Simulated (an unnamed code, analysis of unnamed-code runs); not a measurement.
## MnSO4 (Cmcm): does an added electron stay on Mn?

Aim: the energy barrier that a trapped electron meets when it moves from one Mn atom to another one nearby in MnSO4 (Cmcm). The model is a cell of 48 host atoms.

Calculated with the unnamed code; plane-wave PAW DFT, PBEsol+U; relaxation of all atoms of a supercell at fixed charge in a uniform background; PAW set soft_1.

**1. The starting structure**

The cell holds 48 atoms: 8 Mn, 8 S and 32 O. Its edges and angles: a = 10.622 Å, b = 8.647 Å, c = 9.686 Å, α = 70.6°, β = 50.1°, γ = 59.3°. It derives from MnSO4 (space group Cmcm). Nearest the centre at fractional (0.250, 0.750, 0.500): O38 at 1.41 Å, O45 at 1.41 Å, S10 at 2.32 Å, S13 at 2.32 Å, Mn4 at 2.42 Å, Mn2 at 2.42 Å, O26 at 2.42 Å, O29 at 2.42 Å.

Hubbard terms: Mn d 5.0 eV. They were chosen, not fitted, to curb self-interaction in the shells named, the trial site's among them. The two sites are Mn4 and Mn2. The cell's shortest repeat is 8.6 Å. The host's moments were started antiferromagnetic in the unit cell, high spin; both sites carry the same spin direction.

**2. The cell without the carrier**

The neutral cell is relaxed first, from small random displacements, so that bond lengths and moments with the carrier can be set beside those of a relaxed cell without it.

Contents of neutral.relax/input.yaml:

```yaml
crystal:
  lattice:
    - [0.0, 8.12012319, 6.84789516]
    - [5.27984312, -1.4e-07, 6.84789533]
    - [5.27984312, 8.12012333, -1.7e-07]
  atoms:
    - { symbol: Mn, position: [0.0, 0.0, 0.0], spin: 5.0 }
    - { symbol: Mn, position: [0.0, 0.0, 0.5], spin: 5.0 }
    - { symbol: Mn, position: [0.5, 0.5, 0.0], spin: 5.0 }
    - { symbol: Mn, position: [0.5, 0.5, 0.5], spin: 5.0 }
    - { symbol: Mn, position: [0.25, 0.25, 0.25], spin: -5.0 }
    - { symbol: Mn, position: [0.25, 0.25, 0.75], spin: -5.0 }
    - { symbol: Mn, position: [0.75, 0.75, 0.25], spin: -5.0 }
    - { symbol: Mn, position: [0.75, 0.75, 0.75], spin: -5.0 }
    - { symbol: S, position: [0.05112, 0.69888, 0.30112] }
    - { symbol: S, position: [0.05112, 0.69888, 0.80112] }
    - { symbol: S, position: [0.55112, 0.19888, 0.30112] }
    - { symbol: S, position: [0.55112, 0.19888, 0.80112] }
    - { symbol: S, position: [0.44888, 0.80112, 0.19888] }
    - { symbol: S, position: [0.44888, 0.80112, 0.69888] }
    - { symbol: S, position: [0.94888, 0.30112, 0.19888] }
    - { symbol: S, position: [0.94888, 0.30112, 0.69888] }
    - { symbol: O, position: [0.010201, 0.239799, 0.028663] }
    - { symbol: O, position: [0.010201, 0.239799, 0.528663] }
    - { symbol: O, position: [0.510201, 0.739799, 0.028663] }
    - { symbol: O, position: [0.510201, 0.739799, 0.528663] }
    - { symbol: O, position: [0.489799, 0.260201, 0.471337] }
    - { symbol: O, position: [0.489799, 0.260201, 0.971337] }
    - { symbol: O, position: [0.989799, 0.760201, 0.471337] }
    - { symbol: O, position: [0.989799, 0.760201, 0.971337] }
    - { symbol: O, position: [0.221337, 0.528663, 0.239799] }
    - { symbol: O, position: [0.221337, 0.528663, 0.739799] }
    - { symbol: O, position: [0.721337, 0.028663, 0.239799] }
    - { symbol: O, position: [0.721337, 0.028663, 0.739799] }
    - { symbol: O, position: [0.278663, 0.971337, 0.260201] }
    - { symbol: O, position: [0.278663, 0.971337, 0.760201] }
    - { symbol: O, position: [0.778663, 0.471337, 0.260201] }
    - { symbol: O, position: [0.778663, 0.471337, 0.760201] }
    - { symbol: O, position: [0.088123, 0.341673, 0.158327] }
    - { symbol: O, position: [0.088123, 0.341673, 0.658327] }
    - { symbol: O, position: [0.588123, 0.841673, 0.158327] }
    - { symbol: O, position: [0.588123, 0.841673, 0.658327] }
    - { symbol: O, position: [0.091673, 0.838123, 0.161877] }
    - { symbol: O, position: [0.091673, 0.838123, 0.661877] }
    - { symbol: O, position: [0.591673, 0.338123, 0.161877] }
    - { symbol: O, position: [0.591673, 0.338123, 0.661877] }
    - { symbol: O, position: [0.411877, 0.158327, 0.341673] }
    - { symbol: O, position: [0.411877, 0.158327, 0.841673] }
    - { symbol: O, position: [0.911877, 0.658327, 0.341673] }
    - { symbol: O, position: [0.911877, 0.658327, 0.841673] }
    - { symbol: O, position: [0.408327, 0.661877, 0.338123] }
    - { symbol: O, position: [0.408327, 0.661877, 0.838123] }
    - { symbol: O, position: [0.908327, 0.161877, 0.338123] }
    - { symbol: O, position: [0.908327, 0.161877, 0.838123] }
basis:
  ecutwfc: 420
  xc_grid: 2
hamiltonian:
  xc: pbesol
  hubbard:
    sites: [{ species: Mn, l: d, u_eff: 5.0 }]
    projectors: ortho-atomic
  pseudopotentials: { kind: paw, paw: { folder: soft_1 }, xc_functional: pbe }
kpoints:
  mp_grid: { grid: [1, 1, 1] }
magnetization:
  spin_polarized: true
  initial_magnetization: 0
  spin_locking: { lock_magnetization: hard }
scf:
  occupations: { method: fermi_dirac, width: 0.01 }
  max_iter: 120
  lower_state_search: "off"
output:
  forces: true
relax:
  f_tol: 0.02
  max_steps: 70
  random_displacement: { amplitude: 0.04, seed: 7722 }
checkpoint:
  write: "../neutral.relax.run"
  compress: false
  write_wavefunctions: true
  write_every: 100000
```

Command:

```console
$ dft run input.yaml --threads 4 --pin off --max-ram 18841MiB --backend cpu --events-out ev --progress --plain --runs-dir out
```

Numbers of over 12 decimals in the logs are rounded to 6 here.

The program printed:

```text
[... repeated set-up lines and file paths are left out, and long positions are rounded to six places ...]
Engine: dft, aarch64-unknown-linux-gnu
Pseudopotentials: kind: paw
Pseudopotential: Mn, paw, valence charge 15, recommended cutoff 420 eV (normal), soft_1/Mn.paw
Pseudopotential: S, paw, valence charge 6, recommended cutoff 420 eV (normal), soft_1/S.paw
Pseudopotential: O, paw, valence charge 6, recommended cutoff 420 eV (normal), soft_1/O.paw
Functional definition: PBEsol
  exchange = pbesol_x
  correlation = pbesol_c
Crystal: 48 atoms, lattice volume = 587.179 Å³
Basis set: ecut = 420 eV, 11465 PW (Γ), exchange–correlation on 144×120×144 points (8 copies of the dense FFT grid, shifted against one another)
Bands: 228, of which v1, the nominal top of the filled ones, is band 180 counted from 1 (179 counted from 0)
Symmetry: 1 space group operations
k-points: 1
Non-local potential: Mn, projectors of the file, l = 0: 3, l = 1: 2, l = 2: 3, l = 3: 1
Non-local potential: S, projectors of the file, l = 0: 2, l = 1: 2, l = 2: 1
Non-local potential: O, projectors of the file, l = 0: 2, l = 1: 2, l = 2: 1
PAW form: soft (Blöchl's): semilocal exchange-correlation on the pseudo side does not see the compensation charge
PAW frozen core: Mn, regenerated for the run's functional, and the local potential with it (the file was generated under x = pbe(κ = 0.804, μ = 0.219515), c = pbe(β = 0.066725))
PAW frozen core: S, regenerated for the run's functional, and the local potential with it (the file was generated under x = pbe(κ = 0.804, μ = 0.219515), c = pbe(β = 0.066725))
[...]
atom  23  O      0.00086458     0.00135015    -0.00005808
  [... 2 atoms left out ...]
  atom  26  O     -0.00033341     0.00068349    -0.00043731
  [... 2 atoms left out ...]
  atom  29  O      0.00154948    -0.00093829     0.00015565
  [... 8 atoms left out ...]
  atom  38  O     -0.00030624     0.00113155     0.00092600
  [... 6 atoms left out ...]
  atom  45  O      0.00041352    -0.00074098    -0.00112649
[...]
max |Σ_I F_I| component: 3.64e-5 eV/Å
--- Band table (eV) ---
  k-point 0 ↑: bands = ["-74.5259", "-74.5249", "-74.5247", "-74.5242", [... 220 left out ...] "14.0161", "14.1762", "14.1764", "14.2226"]
  k-point 0 ↓: bands = ["-74.5256", "-74.5250", "-74.5249", "-74.5249", [... 220 left out ...] "14.0162", "14.1762", "14.1763", "14.2226"]
Occupation matrices written to <dir>
--- Relaxed structure (4 steps of the walk, 4 accepted, 0 SCFs on fresh bases) ---
  F+E_penalty+E_count = -55959.51241731 eV   max|allowed force component| = 5.426e-3 eV/Å
  atoms:
    - { symbol: Mn, position: [-0.000817, 0.000926, 0.000400] }
    - { symbol: Mn, position: [-0.000824, 0.000921, 0.500364] }
    [... 1 atom left out ...]
    - { symbol: Mn, position: [0.499239, 0.500919, 0.500369] }
[...]
- { symbol: S, position: [0.050730, 0.699363, 0.801870] }
[...]
- { symbol: S, position: [0.447729, 0.802436, 0.198775] }
[...]
- { symbol: O, position: [0.508810, 0.741289, 0.528689] }
[...]
- { symbol: O, position: [0.989396, 0.760663, 0.471981] }
[...]
- { symbol: O, position: [0.220854, 0.529303, 0.740667] }
    [... 2 atoms left out ...]
    - { symbol: O, position: [0.277637, 0.972516, 0.260060] }
    [... 8 atoms left out ...]
    - { symbol: O, position: [0.091570, 0.838489, 0.662729] }
    [... 6 atoms left out ...]
    - { symbol: O, position: [0.406939, 0.663269, 0.337873] }
    [... 3 atoms left out ...]
[key lines of the parts left out:]
SCF converged after 8 iterations
Magnetization: 0.0000 μB (180.0000 up, 180.0000 down)
Free energy (F): -55959.512417 eV
Fermi energy:    7.449523 (↑ 7.449581, ↓ 7.449465) eV
```

It took 29 s on 4 threads of Arm Neoverse V2, shared host; peak memory 1.1 GiB; 1.8 min of CPU time.

The largest displacement from an ideal site is 0.011 Å.

**3. The electron on the first site**

The nearest neighbour or neighbours of the site start displaced and the site's starting moment is changed by the carrier's spin, since a carrier doesn't trap itself in the undistorted lattice.

Contents of A.relax/input.yaml:

```yaml
crystal:
  lattice:
    - [0.0, 8.12012319, 6.84789516]
    - [5.27984312, -1.4e-07, 6.84789533]
    - [5.27984312, 8.12012333, -1.7e-07]
  atoms:
    - { symbol: Mn, position: [-0.000817, 0.000926, 0.0004], spin: 5.0 }
    - { symbol: Mn, position: [-0.000824, 0.000921, 0.500364], spin: 5.0 }
    - { symbol: Mn, position: [0.499192, 0.500925, 0.000368], spin: 5.0 }
    - { symbol: Mn, position: [0.499239, 0.500919, 0.500369], spin: 4.0 }
    - { symbol: Mn, position: [0.249282, 0.250856, 0.25046], spin: -5.0 }
    - { symbol: Mn, position: [0.249215, 0.250937, 0.750403], spin: -5.0 }
    - { symbol: Mn, position: [0.749211, 0.750935, 0.250363], spin: -5.0 }
    - { symbol: Mn, position: [0.74914, 0.750953, 0.750393], spin: -5.0 }
    - { symbol: S, position: [0.050756, 0.69929, 0.301893] }
    - { symbol: S, position: [0.05073, 0.699363, 0.80187] }
    - { symbol: S, position: [0.550811, 0.199392, 0.30192] }
    - { symbol: S, position: [0.550791, 0.199378, 0.801905] }
    - { symbol: S, position: [0.447729, 0.802436, 0.198775] }
    - { symbol: S, position: [0.447668, 0.802429, 0.698783] }
    - { symbol: S, position: [0.947736, 0.302368, 0.19887] }
    - { symbol: S, position: [0.947685, 0.302384, 0.698864] }
    - { symbol: O, position: [0.008975, 0.241191, 0.028748] }
    - { symbol: O, position: [0.008956, 0.241139, 0.528757] }
    - { symbol: O, position: [0.508879, 0.741252, 0.028701] }
    - { symbol: O, position: [0.509209, 0.754179, 0.530383] }
    - { symbol: O, position: [0.489143, 0.247815, 0.470301] }
    - { symbol: O, position: [0.48952, 0.260678, 0.971982] }
    - { symbol: O, position: [0.989396, 0.760663, 0.471981] }
    - { symbol: O, position: [0.989461, 0.760627, 0.971968] }
    - { symbol: O, position: [0.220864, 0.529226, 0.240793] }
    - { symbol: O, position: [0.205871, 0.530997, 0.753556] }
    - { symbol: O, position: [0.720901, 0.029298, 0.24077] }
    - { symbol: O, position: [0.720839, 0.029252, 0.740781] }
    - { symbol: O, position: [0.277637, 0.972516, 0.26006] }
    - { symbol: O, position: [0.277589, 0.972531, 0.760076] }
    - { symbol: O, position: [0.792658, 0.470796, 0.247194] }
    - { symbol: O, position: [0.777623, 0.472491, 0.760035] }
    - { symbol: O, position: [0.086894, 0.343107, 0.158095] }
    - { symbol: O, position: [0.08684, 0.34319, 0.658025] }
    - { symbol: O, position: [0.586922, 0.843257, 0.15784] }
    - { symbol: O, position: [0.586864, 0.843214, 0.657873] }
    - { symbol: O, position: [0.091668, 0.838347, 0.16268] }
    - { symbol: O, position: [0.09157, 0.838489, 0.662729] }
    - { symbol: O, position: [0.591669, 0.338477, 0.162734] }
    - { symbol: O, position: [0.596984, 0.329246, 0.671861] }
    - { symbol: O, position: [0.411716, 0.158454, 0.342798] }
    - { symbol: O, position: [0.411666, 0.158533, 0.842729] }
    - { symbol: O, position: [0.911718, 0.658326, 0.342669] }
    - { symbol: O, position: [0.911671, 0.658422, 0.842676] }
    - { symbol: O, position: [0.401706, 0.672444, 0.328697] }
    - { symbol: O, position: [0.406874, 0.663238, 0.837858] }
    - { symbol: O, position: [0.906837, 0.163202, 0.337948] }
    - { symbol: O, position: [0.906785, 0.163275, 0.838011] }
total_charge: -1
basis:
  ecutwfc: 420
  xc_grid: 2
hamiltonian:
  xc: pbesol
  hubbard:
    sites: [{ species: Mn, l: d, u_eff: 5.0 }]
    projectors: ortho-atomic
  pseudopotentials: { kind: paw, paw: { folder: soft_1 }, xc_functional: pbe }
kpoints:
  mp_grid: { grid: [1, 1, 1] }
magnetization:
  spin_polarized: true
  initial_magnetization: -1
  spin_locking: { lock_magnetization: hard }
scf:
  occupations: { method: fermi_dirac, width: 0.01 }
  max_iter: 120
  lower_state_search: "off"
output:
  forces: true
relax:
  f_tol: 0.015
  max_steps: 70
  escape_saddle: false
checkpoint:
  write: "../A.relax.run"
  compress: false
  write_wavefunctions: true
  write_every: 100000
```

The program printed:

```text
[...]
Crystal: 48 atoms, lattice volume = 587.179 Å³
Basis set: ecut = 420 eV, 11465 PW (Γ), exchange–correlation on 144×120×144 points (8 copies of the dense FFT grid, shifted against one another)
Bands: 229, of which v1, the nominal top of the filled ones, is band 181 counted from 1 (180 counted from 0)
[... 1 set-up line as in the run before ...]
[...]
k-points: 1
[...]
Starting moments: Σ|m| = 39 μB on 8 of 48 sites
[...]
SCF iter   1: F=—  HF=-56006.501430 eV  |F-HF|=—  |Δ(HF+E_count)|=         —  Δρ=1.67e-1 (↑1.22e-1 ↓1.67e-1)  dr2=5.41e2  dr2_m=2.19e1  M=-1.000 μB ∫|m|=29.392 μB  β_m=0.30  ethr=3.10e-3  ⟨swp⟩=6.0  Hψ=2012  notcnv=0  defer=13
[...]
SCF iter  25: F=-55948.405750 eV  HF=-55948.405746 eV  |F-HF|=3.45e-6  |Δ(HF+E_count)|=   2.60e-6  Δρ=1.94e-5 (↑2.60e-6 ↓1.94e-5)  dr2=9.67e-7  dr2_m=4.89e-7  M=-1.000 μB ∫|m|=38.403 μB  ethr=7.46e-10  ⟨swp⟩=5.0  Hψ=1317  notcnv=0
SCF 1 converged in 25 iterations: F = -55948.405750 eV  dr2 = 9.67e-7
[...]
relax step   1: F+E_penalty+E_count = -55948.40574952 eV  Δ(F+E_penalty+E_count) = +0.000e0 eV  max|allowed force component| = 4.307e0 eV/Å  Δτ_max = 0.0000 Å  (25 SCF iters, dr2 threshold 5.63e-6 eV, accepted)
[...]
relax step   2: F+E_penalty+E_count = -55949.00190962 eV  Δ(F+E_penalty+E_count) = -5.962e-1 eV  max|allowed force component| = 2.142e0 eV/Å  Δτ_max = 0.0463 Å  (5 SCF iters, dr2 threshold 1.00e-4 eV, accepted)
relax step   3: F+E_penalty+E_count = -55949.81985385 eV  Δ(F+E_penalty+E_count) = -8.179e-1 eV  max|allowed force component| = 2.622e-1 eV/Å  Δτ_max = 0.1282 Å  (18 SCF iters, dr2 threshold 1.00e-4 eV, accepted)
relax step   4: F+E_penalty+E_count = -55949.58606099 eV  Δ(F+E_penalty+E_count) = +2.338e-1 eV  max|allowed force component| = 1.527e0 eV/Å  Δτ_max = 0.1207 Å  (8 SCF iters, dr2 threshold 4.30e-6 eV, rejected (line search))
relax step   5: F+E_penalty+E_count = -55949.86740660 eV  Δ(F+E_penalty+E_count) = -4.755e-2 eV  max|allowed force component| = 1.843e-1 eV/Å  Δτ_max = 0.0436 Å  (9 SCF iters, accepted)
relax step   6: F+E_penalty+E_count = -55949.87406550 eV  Δ(F+E_penalty+E_count) = -6.659e-3 eV  max|allowed force component| = 8.160e-2 eV/Å  Δτ_max = 0.0189 Å  (6 SCF iters, dr2 threshold 2.12e-6 eV, accepted)
relax step   7: F+E_penalty+E_count = -55949.87506104 eV  Δ(F+E_penalty+E_count) = -9.955e-4 eV  max|allowed force component| = 2.364e-2 eV/Å  Δτ_max = 0.0037 Å  (5 SCF iters, dr2 threshold 1.31e-6 eV, accepted)
SCF iter   1: F=—  HF=-55949.876273 eV  |F-HF|=—  |Δ(HF+E_count)|=         —  Δρ=1.36e-4 (↑1.36e-4 ↓1.26e-4)  dr2=1.56e-4  dr2_m=3.29e-6  M=-1.000 μB ∫|m|=39.725 μB  β_m=0.30  ethr=7.11e-7  ⟨swp⟩=5.0  Hψ=1096  notcnv=0  defer=84
[...]
SCF iter   5: F=-55949.875302 eV  HF=-55949.875302 eV  |F-HF|=6.46e-9  |Δ(HF+E_count)|=   9.96e-8  Δρ=1.91e-6 (↑1.79e-6 ↓1.91e-6)  dr2=7.62e-8  dr2_m=1.10e-9  M=-1.000 μB ∫|m|=39.725 μB  ethr=2.77e-11  ⟨swp⟩=5.0  Hψ=1540  notcnv=0
SCF 8 converged in 5 iterations: F = -55949.875302 eV  dr2 = 7.62e-8
relax step   8: F+E_penalty+E_count = -55949.87530234 eV  Δ(F+E_penalty+E_count) = -2.413e-4 eV  max|allowed force component| = 7.076e-3 eV/Å  Δτ_max = 0.0031 Å  (5 SCF iters, accepted)
NSCF: frozen V_eff on 1 k-points
[...]
SCF converged after 5 iterations
Magnetization: -1.0000 μB (180.0000 up, 181.0000 down)
Absolute magnetization: 39.7376 μB (∫|ρ↑−ρ↓|, with the PAW one-centre terms)
[...]
Per-site moments (μB) at R_I (Å): [(4.231072, 0.878583), (4.231531, 0.878758), (4.231529, 0.878757), [... 45 left out ...]
Free energy (F): -55949.875302 eV
[...]
Internal energy: -55949.875302 eV  (E = F + TS)
E sigma→0 (E₀):  -55949.875302 eV
Fermi energy:    9.626970 (↑ 7.464695, ↓ 10.165771) eV
[...]
--- Forces (eV/Å), atoms counted from 1 ---
  atom   1  Mn    -0.00004728     0.00006570     0.00005131
  atom   2  Mn    -0.00000792    -0.00008135    -0.00001232
  [... 1 atom left out ...]
  atom   4  Mn    -0.00006358     0.00008315    -0.00000984
  [... 5 atoms left out ...]
  atom  10  S     -0.00109779    -0.00622137    -0.00064072
  [... 2 atoms left out ...]
  atom  13  S     -0.00007177    -0.00576841     0.00225992
  [... 6 atoms left out ...]
  atom  20  O     -0.00079384     0.00066780    -0.00399090
  [... 2 atoms left out ...]
  atom  23  O      0.00072637     0.00087907    -0.00131883
  [... 2 atoms left out ...]
  atom  26  O     -0.00081492    -0.00068230     0.00389558
  [... 2 atoms left out ...]
  atom  29  O     -0.00112541     0.00182077    -0.00101282
  [... 8 atoms left out ...]
  atom  38  O      0.00111520     0.00314314     0.00230334
  [... 6 atoms left out ...]
  atom  45  O      0.00004936     0.00133041    -0.00012443
  [... 3 atoms left out ...]
  max |Σ_I F_I| component: 1.90e-6 eV/Å
--- Band table (eV) ---
[...]
Occupation matrices written to <dir>
--- Relaxed structure (8 steps of the walk, 7 accepted, 0 SCFs on fresh bases) ---
  F+E_penalty+E_count = -55949.87530234 eV   max|allowed force component| = 7.076e-3 eV/Å
  atoms:
    - { symbol: Mn, position: [-0.000780, 0.000890, 0.000371] }
    - { symbol: Mn, position: [-0.000751, 0.000880, 0.500362] }
    [... 1 atom left out ...]
    - { symbol: Mn, position: [0.499219, 0.500893, 0.500368] }
    [... 5 atoms left out ...]
    - { symbol: S, position: [0.052370, 0.698695, 0.802538] }
    [... 2 atoms left out ...]
    - { symbol: S, position: [0.446092, 0.803110, 0.198125] }
    [... 6 atoms left out ...]
    - { symbol: O, position: [0.507440, 0.741004, 0.527894] }
    [... 2 atoms left out ...]
    - { symbol: O, position: [0.990905, 0.760970, 0.472741] }
    [... 2 atoms left out ...]
    - { symbol: O, position: [0.223372, 0.528406, 0.740493] }
    [... 2 atoms left out ...]
    - { symbol: O, position: [0.275008, 0.973319, 0.260389] }
    [... 8 atoms left out ...]
    - { symbol: O, position: [0.092372, 0.838088, 0.662926] }
    [... 6 atoms left out ...]
    - { symbol: O, position: [0.406308, 0.663594, 0.337631] }
    [... 3 atoms left out ...]
```

Wall time 67 s (4 threads); peak memory 1.1 GiB; 4.3 min of CPU time.

Relaxation path:

| step | energy less that of the first step (eV) | largest force component (eV/Å) |
| --- | --- | --- |
| 1 | 0.0000 | 4.3067 |
| 2 | -0.5962 | 2.1418 |
| 3 | -1.4141 | 0.2622 |
| 4 | -1.1803 | 1.5271 |
| 5 | -1.4617 | 0.1843 |
| 6 | -1.4683 | 0.0816 |
| 7 | -1.4693 | 0.0236 |
| 8 | -1.4696 | 0.0071 |

Relaxation step 4 was tried and not accepted.

The atoms that moved most (Å):

| atom | dx | dy | dz | length |
| --- | --- | --- | --- | --- |
| O31 | 0.083 | -0.036 | -0.103 | 0.137 |
| O26 | -0.083 | 0.036 | 0.102 | 0.136 |
| O20 | -0.083 | -0.035 | -0.102 | 0.136 |
| O21 | 0.082 | 0.036 | 0.101 | 0.135 |
| O40 | 0.001 | -0.110 | 0.028 | 0.114 |
| O45 | 0.000 | 0.110 | -0.029 | 0.114 |
| O42 | 0.000 | 0.024 | -0.001 | 0.024 |
| O35 | 0.001 | -0.024 | 0.000 | 0.024 |

The moves above count from the input, in which the site's nearest neighbours were already displaced; the distances below compare with the cell without the carrier.

Distances from Mn4 without and with the electron:

| atom | without (Å) | with (Å) |
| --- | --- | --- |
| O45 | 2.12 | 2.13 |
| O40 | 2.12 | 2.13 |
| O26 | 2.24 | 2.23 |
| O20 | 2.24 | 2.23 |
| O31 | 2.24 | 2.23 |
| O21 | 2.24 | 2.23 |

The largest changes of the moments are -0.04 μB on Mn6, -0.03 μB on Mn7 and -0.03 μB on Mn5. Most of the spin lies outside the atoms' spheres, and the chosen site holds little of it.

**4. What came out**

| Property | Result |
| --- | --- |
| size of the moment change on that site | 0.00 μB |

**Reading.** The spheres hold only 0.4 μB of the electron's spin, none of it mainly on Mn4. It may sit between the atoms or be spread. No hop was computed. The search for lower electronic states was switched off. The magnetic order was assumed and need not be the ground state. Keep in mind: sampling at the zone centre alone can move energies of charged and open-shell states by tenths of an eV or more in cells of this size; the images are only 8.6 Å apart; gap and trapping depend on the U chosen (Mn d 5.0 eV).

[Logs are printed without paths, hosts, clocks, repeated set-up lines and the standing remarks that a program may print on its own settings, such as how far it seeks lower states.]

[Hosts, paths, dates, database ids (printed as entryN), source tags and the programs' standing remarks are cut or masked in the printed files.]
